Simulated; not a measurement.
# One crystal, many levels of theory: CdSe (F-43m)

What gap does each level of theory give for CdSe (F-43m), and in what time?

Main program and level: unnamed code; density functionals, hybrids and G0W0, plane waves, PAW.

**Experimental background.**

- Gap 1.69 ± 0.02 eV: direct gap from (alpha E)^2 extrapolation; spectroscopic ellipsometry; 300 K; film (fully relaxed MBE film, 304 nm) on GaAs(100) (“Band gap bowing of binary alloys: Experimental results compared to theoretical tight-binding supercell calculations for CdZnSe”, 2010, arxiv:1007.2297).

## Step 1: The structure

Symmetry: F-43m, No. 216, cubic system. Conventional cell: a = 6.050 Å, b = 6.050 Å, c = 6.050 Å, α = 90.00°, β = 90.00°, γ = 90.00°. Nearest to Cd lie 4 Se at 2.62 Å. Se has 4 Cd at 2.62 Å nearest. Farther neighbours and most contacts between anions are not listed.

Geometry: measured lattice cell, ions relaxed with PBE; the structure entry is the Materials Project's. The runs that relaxed it are not among those shown.

The logs state that the PAW files were generated under PBE.

## Step 2: LDA on the 6×6×6 mesh

This step: DFT, LDA, plane waves, PAW; PAW set soft_1.

File input.yaml:

```yaml
crystal:
  lattice:
    - [0.0, 3.025, 3.025]
    - [3.025, 0.0, 3.025]
    - [3.025, 3.025, 0.0]
  atoms:
    - { symbol: Cd, position: [0.0, 0.0, 0.0] }
    - { symbol: Se, position: [0.75, 0.75, 0.75] }
kpoints:
  mp_grid: { grid: [6, 6, 6] }
  band_path:
    path:
      - [0.0, 0.0, 0.0]
      - [-0.5, -0.5, 0.0]
      - [-0.375, -0.375, 0.25]
      - [-0.375, 0.0, 0.375]
      - [0.0, 0.0, 0.5]
      - [-0.5, -0.25, 0.25]
    npoints: 1
hamiltonian:
  xc: lda
  pseudopotentials: { kind: paw, paw: { folder: soft_1 }, xc_functional: pbe }
scf:
  occupations: { method: fixed }
  n_extra_bands: 4
output:
  eigenvalues: true
```

Run with:

```bash
dft run input.yaml --threads 3 --pin off --max-ram 92160MiB --backend cuda --events-out ev --progress --plain --runs-dir out --devices 1 --max-vram 13GiB
```

Numbers of over 12 decimals in the logs are rounded to 6 here.

Output:

```text
scf.n_extra_bands = 4 over 18 filled bands (N_el = 36.0): the run solves 22 bands
GPUs: using 1 of 1 available (devices: 1).
Engine: dft, x86_64-unknown-linux-gnu
Pseudopotentials: kind: paw
Pseudopotential: Cd, paw, valence charge 20, recommended cutoff 420 eV (normal), soft_1/Cd.paw
Pseudopotential: Se, paw, valence charge 16, recommended cutoff 420 eV (normal), soft_1/Se.paw
Functional definition: SPW92
  exchange = slater_x
  correlation = pw_c
device memory: the entry about to start is reckoned to put 0.8 GiB on a device that reports 54.1 GiB free (of which the cap on the GPU budget leaves the run 13.0 GiB)
GPU FFT provider: cuFFT
GPU libraries: cuBLAS 13.8.2, cuFFT 12.4.0, cuSOLVER 12.3.4
Crystal: 2 atoms, lattice volume = 55.361 Å³
Basis set: ecut = 420 eV, 1067 PW (Γ)
Bands: 22, of which v1, the nominal top of the filled ones, is band 18 counted from 1 (17 counted from 0)
Symmetry: 24 space group operations
Space group: F-43m (ITA 216), of the structure as read, at distance tolerance 3.8e-5 Å
k-points: 16 of 216 (time reversal used)
Non-local potential: Cd, projectors of the file, l = 0: 3, l = 1: 2, l = 2: 2, l = 3: 1
Non-local potential: Se, projectors of the file, l = 0: 2, l = 1: 2, l = 2: 3, l = 3: 1
PAW form: soft (Blöchl's): semilocal exchange-correlation on the pseudo side does not see the compensation charge
PAW frozen core: Cd, regenerated for the run's functional, and the local potential with it (the file was generated under x = pbe(κ = 0.804, μ = 0.219515), c = pbe(β = 0.066725))
PAW frozen core: Se, regenerated for the run's functional, and the local potential with it (the file was generated under x = pbe(κ = 0.804, μ = 0.219515), c = pbe(β = 0.066725))
PAW one-centre angular grid: Cd, 590 points (default); XC on 64 Gauss nodes
PAW one-centre angular grid: Se, 590 points (default); XC on 64 Gauss nodes
Initial density: superposition of atomic densities (chi_scale 0.1, normalization cell, long waves kept (reshape's long-wave potential 0.00 eV rms))
Initial wavefunctions: pseudopotential atomic-orbital guess
GPU buffer pool allocated for 27000 grid points (all kernels)
GPU transforms: local potential and band sums: pruned to the plane-wave sphere, on 30×30×30
Functional: x = slater, c = lda
SCF iter   1: F=—  HF=-13502.803632 eV  |F-HF|=—  |Δ(HF+E_count)|=         —  Δρ=4.73e-2  dr2=1.28e0  ethr=3.10e-3  ⟨swp⟩=4.8  Hψ=1324  notcnv=0  defer=27
preconditioner: auto → none  [insulator: Δε(μ)=0.111 eV  Ē_g=12.800 eV  n_scr=14 (ndim 8)  ℏωp=21.2 eV  f_vac=0.159  ε∞_Penn≈3.7]
SCF iter   2: F=—  HF=-13502.368304 eV  |F-HF|=—  |Δ(HF+E_count)|=   4.35e-1  Δρ=2.01e-2  dr2=1.83e-1  ethr=3.10e-3  ⟨swp⟩=3.3  Hψ=765  notcnv=0  defer=29
SCF iter   3: F=—  HF=-13502.299780 eV  |F-HF|=—  |Δ(HF+E_count)|=   6.85e-2  Δρ=8.88e-3  dr2=2.32e-2  ethr=5.08e-4  ⟨swp⟩=2.5  Hψ=738  notcnv=0  defer=27
SCF iter   4: F=—  HF=-13502.291883 eV  |F-HF|=—  |Δ(HF+E_count)|=   7.90e-3  Δρ=8.59e-4  dr2=1.70e-4  ethr=6.44e-5  ⟨swp⟩=2.6  Hψ=618  notcnv=0  defer=25
SCF iter   5: F=—  HF=-13502.292011 eV  |F-HF|=—  |Δ(HF+E_count)|=   1.28e-4  Δρ=1.83e-4  dr2=6.65e-6  ethr=4.73e-7  ⟨swp⟩=2.0  Hψ=672  notcnv=0  defer=27
SCF iter   6: F=—  HF=-13502.292208 eV  |F-HF|=—  |Δ(HF+E_count)|=   1.97e-4  Δρ=7.39e-5  dr2=2.14e-6  ethr=1.85e-8  ⟨swp⟩=2.0  Hψ=666  notcnv=0  defer=26
SCF iter   7: F=—  HF=-13502.292207 eV  |F-HF|=—  |Δ(HF+E_count)|=   1.18e-6  Δρ=1.09e-5  dr2=7.12e-8  ethr=2.78e-10  ⟨swp⟩=3.9  Hψ=1592  notcnv=0
SCF iter   8: F=-13502.292207 eV  HF=-13502.292207 eV  |F-HF|=5.46e-11  |Δ(HF+E_count)|=   1.48e-7  Δρ=1.16e-6  dr2=2.84e-10  ethr=1.98e-10  ⟨swp⟩=4.0  Hψ=1318  notcnv=0
SCF 1 converged in 8 iterations: F = -13502.292207 eV  dr2 = 2.84e-10
[...]
device memory: the entry about to start is reckoned to put 0.9 GiB on a device that reports 54.0 GiB free (of which the cap on the GPU budget leaves the run 13.0 GiB)
NSCF: frozen V_eff on 6 k-points
SCF converged after 8 iterations
Free energy (F): -13502.292207 eV
Harris-Foulkes:  -13502.292207 eV  (|F-HF|=5.46e-11)
Internal energy: -13502.292207 eV  (E = F + TS)
E sigma→0 (E₀):  -13502.292207 eV
Fermi energy:    7.207073 eV
--- Per-component energies (eV) ---
  E_band       = -902.857267
  E_kinetic    = 552.540572
  E_local      = -6597.616163  (includes V_loc(G=0)·N_el)
  E_nonlocal   = -223.154086
  E_hartree    = 3202.478701
  E_xc         = -240.507411
  E_vxc        = -286.793265  (∫ρ·V_xc dr)
  E_paw        = -6008.948658  (= ΣΔE_a)
  E_vpaw       = -752.791653  (= ΣTr[D̂ρ^β])
  E_aug_tail   = -0.000103  (compensation charges beyond the density's cutoff)
  E_ewald      = -4190.068988
  E_core_change = 2.983929  (= ΣΔE_core)
  E_smearing   = -0.000000  (= −TS)
  E_closure    = -0.000000  (closes the sum)
  Σ components = -13502.292207   (vs F -13502.292207, Δ=0.00e0)
--- Band table (eV; the first three rows and the last of 16) ---
  k-point 0: bands = [... 14 lower, -0.3843, 7.2071, 7.2071, 7.2071, 7.5677, 13.0135, 13.0135, 13.0135]
  k-point 1: bands = [... 14 lower, -0.3855, 5.3978, 6.9863, 6.9863, 8.9503, 12.7533, 13.3456, 13.3456]
  k-point 2: bands = [... 14 lower, -0.3743, 3.5418, 6.5981, 6.5981, 9.4231, 13.6013, 13.6013, 13.6043]
  k-point 15: bands = [... 14 lower, 0.0842, 3.0334, 4.9694, 4.9733, 11.3890, 11.7463, 14.6434, 15.0838]
```

Wall time 3.9 s (1 × NVIDIA H100 80GB HBM3 (shared by 6 runs) with 3 threads of AMD EPYC 7R13 (Zen 3), shared host); peak memory 0.86 GiB; 3.2 s of CPU time.

Numbers from this step:

- gap: 0.3606 eV
- valence top at: Γ
- conduction bottom at: Γ
- least direct gap: 0.3606 eV

Over mesh and listed points the gap is 0.361 eV, direct, at k = Γ.

## Step 3: PBE on the 6×6×6 mesh

Levels along a band path and on the mesh show where this functional puts the band edges.

This step: DFT, PBE, plane waves, PAW; PAW set soft_1.

File input.yaml:

```yaml
crystal:
  lattice:
    - [0.0, 3.025, 3.025]
    - [3.025, 0.0, 3.025]
    - [3.025, 3.025, 0.0]
  atoms:
    - { symbol: Cd, position: [0.0, 0.0, 0.0] }
    - { symbol: Se, position: [0.75, 0.75, 0.75] }
kpoints:
  mp_grid: { grid: [6, 6, 6] }
  band_path:
    path:
      - [[0.0, 0.0, 0.0], [-0.5, -0.5, 0.0], [-0.375, -0.375, 0.25]]
      - [[-0.375, 0.0, 0.375], [0.0, 0.0, 0.0], [0.0, 0.0, 0.5], [-0.5, -0.25, 0.25], [-0.5, -0.5, 0.0]]
    npoints: 10
hamiltonian:
  xc: pbe
  pseudopotentials: { kind: paw, paw: { folder: soft_1 } }
scf:
  occupations: { method: fermi_dirac, width: 0.02 }
  n_extra_bands: 4
output:
  eigenvalues: true
  write_density: true
  write_potential: true
  elf: true
  volumetric_format: npy
```

Output:

```text
[...]
GPUs: using 1 of 1 available (devices: 1).
[...]
GPU FFT provider: cuFFT
GPU libraries: cuBLAS 13.8.2, cuFFT 12.4.0, cuSOLVER 12.3.4
Crystal: 2 atoms, lattice volume = 55.361 Å³
Basis set: ecut = 420 eV, 1067 PW (Γ)
Bands: 22, of which v1, the nominal top of the filled ones, is band 18 counted from 1 (17 counted from 0)
Symmetry: 24 space group operations
[...]
k-points: 16 of 216 (time reversal used)
[...]
GPU buffer pool allocated for 27000 grid points (all kernels)
[...]
SCF iter   1: F=—  HF=-13725.358289 eV  |F-HF|=—  |Δ(HF+E_count)|=         —  Δρ=5.10e-2  dr2=1.40e0  ethr=3.10e-3  ⟨swp⟩=5.8  Hψ=1528  notcnv=0
[...]
SCF iter   7: F=-13724.828552 eV  HF=-13724.828552 eV  |F-HF|=5.52e-8  |Δ(HF+E_count)|=   2.65e-7  Δρ=1.24e-5  dr2=9.17e-8  ethr=2.78e-10  ⟨swp⟩=4.0  Hψ=1457  notcnv=0
SCF 1 converged in 7 iterations: F = -13724.828552 eV  dr2 = 9.17e-8
[...]
NSCF: frozen V_eff on 62 k-points, pencils in batches of 32, up to order 100
SCF converged after 7 iterations
Free energy (F): -13724.828552 eV
[...]
Internal energy: -13724.828552 eV  (E = F + TS)
E sigma→0 (E₀):  -13724.828552 eV
Fermi energy:    7.860055 eV
[...]
--- Band table (eV; the first three rows and the last of 16) ---
  k-point 0: bands = [... 14 lower, -0.0639, 7.5296, 7.5296, 7.5296, 8.1686, 13.4729, 13.4729, 13.4729]
  k-point 1: bands = [... 14 lower, -0.0649, 5.8088, 7.3132, 7.3132, 9.4756, 13.2432, 13.8026, 13.8026]
  k-point 2: bands = [... 14 lower, -0.0537, 3.9514, 6.9313, 6.9313, 9.9649, 14.0512, 14.0512, 14.1269]
  k-point 15: bands = [... 14 lower, 0.4122, 3.4469, 5.3357, 5.3396, 11.8897, 12.2132, 15.1470, 15.5984]
```

The job ended after 12 s (1 × NVIDIA H100 80GB HBM3 (shared by 6 runs) with 3 threads; peak memory 0.9 GiB).

Numbers from this step:

- filled bands: 18
- gap: 0.6390 eV
- valence top at: Γ
- conduction bottom at: Γ
- least direct gap: 0.6390 eV

Over mesh and path the gap is 0.639 eV, direct, at k = Γ. PBE against LDA: 0.639 − 0.361 = +0.278 eV, with the same mesh, files and cutoff, and both edges at the same k points.

## Step 4: PBE+SOC on the 6×6×6 mesh

This run has two-component orbitals with spin-orbit coupling.

This step: DFT, PBE with spin-orbit coupling, plane waves, PAW; PAW set soft_1.

input.yaml, the sections that differ from step 3:

```yaml
kpoints:
  mp_grid: { grid: [6, 6, 6] }
  band_path:
    path:
      - [0.0, 0.0, 0.0]
      - [-0.5, -0.5, 0.0]
      - [-0.375, -0.375, 0.25]
      - [-0.375, 0.0, 0.375]
      - [0.0, 0.0, 0.5]
      - [-0.5, -0.25, 0.25]
    npoints: 1
hamiltonian:
  xc: pbe
  pseudopotentials: { kind: paw_fr, paw: { folder: soft_1 } }
scf:
  occupations: { method: fermi_dirac, width: 0.02 }
  n_extra_bands: 8
magnetization:
  noncollinear: true
  spin_orbit: true
# crystal, output: as in step 3
```

Output:

```text
[...]
GPUs: using 1 of 1 available (devices: 1).
[...]
non-collinear run that drives no moment, with spin-orbit: no starting moment large enough to seed its density (crystal.atoms[].spin), no starting occupations that ask for one, no magnetisation constraint and no magnetic field, so the semilocal B_xc is pinned to zero
[...]
GPU FFT provider: cuFFT
[...]
k-point 0: bands = [... 32 lower, 7.6496, 7.6496, 7.6496, 7.6496, 8.1705, 8.1705, 13.1906, 13.1906, ... 4 higher]
  k-point 1: bands = [... 32 lower, 7.1954, 7.1954, 7.4196, 7.4440, 9.4776, 9.4776, 13.2068, 13.2068, ... 4 higher]
  k-point 2: bands = [... 32 lower, 6.8099, 6.8099, 7.0361, 7.0594, 9.9629, 9.9629, 13.9286, 13.9286, ... 4 higher]
  k-point 15: bands = [... 32 lower, 5.2227, 5.3473, 5.3564, 5.4102, 11.8609, 11.9070, 12.1575, 12.2711, ... 4 higher]
[key lines of the parts left out:]
SCF converged after 7 iterations
Magnetization: |M| = 0.0000 μB,  M = (+0.0000, +0.0000, +0.0000) μB
Free energy (F): -13727.681743 eV
Fermi energy:    7.916985 eV
```

Wall time 8.2 s (1 × NVIDIA H100 80GB HBM3 (shared by 6 runs) with 3 threads); peak memory 1 GiB.

Numbers from this step:

- gap: 0.5208 eV
- valence top at: Γ
- conduction bottom at: Γ
- least direct gap: 0.5208 eV

Over mesh and listed points the gap is 0.521 eV, direct, at k = Γ. PBE+SOC against PBE: 0.521 − 0.639 = −0.118 eV, with the same mesh, set of files (read in its fully relativistic form for the spin-orbit run) and cutoff, and both edges at the same k points. The spin-orbit run sees mesh and listed points alone, so its gap is an upper bound: the coupling can move an edge off these points, the more so as this crystal has no centre of inversion, and the change over the zone, its sign included where it is small, is not known.

## Step 5: r2SCAN on the 6×6×6 mesh

r2SCAN is a meta-GGA: it depends on the kinetic-energy density as well as on the density and its gradient.

This step: DFT, r2SCAN, plane waves, PAW; PAW set soft_1.

input.yaml, the sections that differ from step 4:

```yaml
hamiltonian:
  xc: r2scan
  pseudopotentials: { kind: paw, paw: { folder: soft_1 } }
scf:
  occupations: { method: fixed }
  n_extra_bands: 4
output:
  eigenvalues: true
# crystal, kpoints: as in step 4
# magnetization: removed
```

Output:

```text
[...]
GPUs: using 1 of 1 available (devices: 1).
[...]
GPU FFT provider: cuFFT
GPU libraries: cuBLAS 13.8.2, cuFFT 12.4.0, cuSOLVER 12.3.4
Crystal: 2 atoms, lattice volume = 55.361 Å³
Basis set: ecut = 500 eV, 1411 PW (Γ), exchange–correlation on 128×128×128 points (64 copies of the dense FFT grid, shifted against one another)
[...]
Fermi energy:    7.233164 eV
[...]
--- Band table (eV; the first three rows and the last of 16) ---
  k-point 0: bands = [... 14 lower, -0.5966, 7.2332, 7.2332, 7.2332, 8.3566, 13.7151, 13.7151, 13.7151]
  k-point 1: bands = [... 14 lower, -0.5973, 5.5789, 7.0157, 7.0157, 9.6061, 13.4270, 14.0502, 14.0502]
  k-point 2: bands = [... 14 lower, -0.5849, 3.6494, 6.6288, 6.6288, 10.1431, 14.2656, 14.2656, 14.2710]
  k-point 15: bands = [... 14 lower, -0.1006, 3.1521, 4.9967, 5.0145, 11.9281, 12.3723, 15.4270, 15.7893]
[key lines of the parts left out:]
SCF converged after 8 iterations
Free energy (F): -13747.891742 eV
```

Wall time 7.5 s (1 × NVIDIA H100 80GB HBM3 (shared by 6 runs) with 3 threads); peak memory 0.98 GiB.

This step gave:

```yaml
gap: 1.123 eV
valence_top_at: Γ
conduction_bottom_at: Γ
least_direct_gap: 1.123 eV
```

Over mesh and listed points the gap is 1.123 eV, direct, at k = Γ. r2SCAN against PBE: 1.123 − 0.639 = +0.484 eV. The runs also differ in plane-wave cutoff (420 eV and 500 eV), so how much of this comes from the functional alone is not known.

## Step 6: HSE06 on the 4×4×4 mesh

HSE06 mixes in a quarter of exact exchange at short range.

This step: DFT, HSE06, plane waves, PAW; PAW set soft_1.

Changes to input.yaml since step 5:

```diff
@@ -9,3 +9,3 @@
 kpoints:
-  mp_grid: { grid: [6, 6, 6] }
+  mp_grid: { grid: [4, 4, 4] }
   band_path:
@@ -20,3 +20,3 @@
 hamiltonian:
-  xc: r2scan
+  xc: hse06
   pseudopotentials: { kind: paw, paw: { folder: soft_1 } }
```

Output:

```text
[...]
GPUs: using 1 of 1 available (devices: 1).
[...]
davidson cushion auto → on  (no smearing: the cushion is to keep the highest requested band from converging to the state above it; pin scf.eigensolver.cushion to override)
[...]
GPU FFT provider: cuFFT
GPU libraries: cuBLAS 13.8.2, cuFFT 12.4.0, cuSOLVER 12.3.4
Crystal: 2 atoms, lattice volume = 55.361 Å³
Basis set: ecut = 420 eV, 1067 PW (Γ)
[...]
E sigma→0 (E₀):  -13730.160085 eV
Fermi energy:    6.957569 eV
[...]
--- Band table (eV; the first three rows and the last of 8) ---
  k-point 0: bands = [... 14 lower, -1.8829, 6.9576, 6.9576, 6.9576, 8.5583, 13.9353, 13.9353, 13.9353]
  k-point 1: bands = [... 14 lower, -1.8814, 4.1365, 6.5168, 6.5168, 10.2656, 13.9760, 14.4901, 14.4901]
  k-point 2: bands = [... 14 lower, -1.5283, 2.1833, 6.1336, 6.1336, 10.3625, 14.4314, 14.4314, 15.4850]
  k-point 7: bands = [... 14 lower, -1.3042, 2.6721, 4.4860, 4.5510, 13.0478, 13.2647, 14.5675, 15.5049]
[key lines of the parts left out:]
Free energy (F): -13730.160085 eV
```

Wall time 18 s (1 × NVIDIA H100 80GB HBM3 (shared by 6 runs) with 3 threads); peak memory 1.1 GiB; 12 s of CPU time.

Numbers from this step:

```yaml
gap: 1.601 eV
valence_top_at: Γ
conduction_bottom_at: Γ
least_direct_gap: 1.601 eV
exact_exchange_fraction: 0.25
```

Over mesh and listed points the gap is 1.601 eV, direct, at k = Γ. HSE06 against PBE: 1.601 − 0.639 = +0.962 eV. The runs also differ in mesh (6×6×6 and 4×4×4), so how much of this comes from the functional alone is not known.

## Step 7: PBE0 on the 4×4×4 mesh

PBE0 mixes in a quarter of exact exchange at all distances.

This step: DFT, PBE0, plane waves, PAW; PAW set soft_1.

Changes to input.yaml since step 6:

```diff
@@ -20,3 +20,3 @@
 hamiltonian:
-  xc: hse06
+  xc: pbe0
   pseudopotentials: { kind: paw, paw: { folder: soft_1 } }
```

Output:

```text
[...]
GPUs: using 1 of 1 available (devices: 1).
[...]
GPU FFT provider: cuFFT
GPU libraries: cuBLAS 13.8.2, cuFFT 12.4.0, cuSOLVER 12.3.4
Crystal: 2 atoms, lattice volume = 55.361 Å³
Basis set: ecut = 420 eV, 1067 PW (Γ)
Bands: 22, of which v1, the nominal top of the filled ones, is band 18 counted from 1 (17 counted from 0)
Symmetry: 24 space group operations
[...]
k-points: 8 of 64 (time reversal used)
[...]
E sigma→0 (E₀):  -13729.442051 eV
Fermi energy:    6.600124 eV
[...]
--- Band table (eV; the first three rows and the last of 8) ---
  k-point 0: bands = [... 14 lower, -2.3014, 6.6001, 6.6001, 6.6001, 8.8500, 14.2885, 14.2885, 14.2885]
  k-point 1: bands = [... 14 lower, -2.3003, 3.7331, 6.1530, 6.1530, 10.5884, 14.3292, 14.8477, 14.8477]
  k-point 2: bands = [... 14 lower, -1.9479, 1.7487, 5.7606, 5.7606, 10.6894, 14.7871, 14.7871, 15.8336]
  k-point 7: bands = [... 14 lower, -1.7232, 2.2496, 4.0846, 4.1537, 13.3859, 13.6435, 14.9234, 15.8505]
[key lines of the parts left out:]
Free energy (F): -13729.442051 eV
```

Run time: 7.8 s. Hardware: 1 × NVIDIA H100 80GB HBM3 (shared by 6 runs) with 3 threads; peak memory 1.1 GiB; 11 s of CPU time.

Numbers from this step:

| Quantity | Value |
| --- | --- |
| gap | 2.250 eV |
| valence top at | Γ |
| conduction bottom at | Γ |
| least direct gap | 2.250 eV |
| exact-exchange fraction | 0.25 |

Over mesh and listed points the gap is 2.250 eV, direct, at k = Γ. PBE0 against HSE06: 2.250 − 1.601 = +0.649 eV, with the same mesh, files and cutoff, and both edges at the same k points.

[end of part 1 of 2]

[Paths, hosts, dates, memory and timing lines, banners, echoed tables and standing remarks are left out of the program output.]

[Logs are printed without paths, hosts, clocks, repeated set-up lines and the standing remarks that a program may print on its own settings, such as how far it seeks lower states.]

[Runs of the session that timed out or met a known fault of the program may be left out.]

[Cells called generated may have been cut or substituted from an entry of the Crystallography Open Database or the Materials Project.]

[Hosts, paths, dates, database ids (printed as entryN), source tags and the programs' standing remarks are cut or masked in the printed files.]

[Where an RPA ε∞ is given, it is that of the G0W0 mesh and is not shown converged in it. Names of k-points follow the symmetry that the program found, which can be lower than the space group named. Band edges on a path are those of the sampled points; other points can move an edge, and change direct to indirect where valleys lie close.]

[Hybrid gaps are those of their k-mesh and are not shown converged in it.]
